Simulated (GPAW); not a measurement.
GaAs (F-43m), treated twice.

```xyz
2
Lattice="0.0000 2.8269 2.8269 2.8269 0.0000 2.8269 2.8269 2.8269 0.0000" Properties=species:S:1:pos:R:3 pbc="T T T"
Ga    0.0000    0.0000    0.0000
As    1.4134    1.4134    1.4134
```

The cell and positions come from the Crystallography Open Database and are kept as given unless a step says otherwise.

The first (GPAW, one-shot HSE06 on PBE, PAW, 6×6×6 mesh, static) moved the gap on the mesh from 0.59 eV to 1.28 eV.

Q: What gap does the second give (GPAW, G0W0 on PBE, PAW, 6×6×6 mesh, 312 bands, screening to 210 eV, Godby-Needs plasmon pole)?

1.72 eV, that is +0.44 eV from the first. The hybrid holds a fixed share of exchange, while G0W0 computes the screening of this system.

These stock PAW sets were not made for GW; the filled d or f shell of As and Ga lies in the frozen core, which bears on start and correction.

In the G0W0 run levels were corrected at 1 k point alone, so a gap called «on the mesh» is the least over those, and an edge elsewhere would be missed.

Measured cost of this study's runs, whether or not they are used above (GPAW, GaAs, 2 atoms, cutoff 450 eV), all on 4 MPI ranks of Arm Neoverse V2, shared host:

| run | level | k-mesh | bands | screening cutoff | frequencies | wall time |
| --- | --- | --- | --- | --- | --- | --- |
| SCF | PBE | 8×8×8 | – | – | – | 3.2 s |
| states at fixed density | PBE | 6×6×6 | 681 | – | – | 7.6 s |
| G0W0 | PBE | 6×6×6 | 312 | 210 eV | plasmon pole | 3.9 min |
| hybrid levels | HSE06 on PBE | 6×6×6 | – | – | – | 2.5 s |

Each time is that of one step. Some steps read the files of earlier runs, which need not all be listed here.

[Paths, hosts, dates, memory and timing lines, banners, echoed tables and standing remarks are left out of the program output.]

[Logs are printed without paths, hosts, clocks, repeated set-up lines and the standing remarks that a program may print on its own settings, such as how far it seeks lower states.]

[Runs of the session that timed out or met a known fault of the program may be left out.]

[Hosts, paths, dates, database ids (printed as entryN), source tags and the programs' standing remarks are cut or masked in the printed files.]
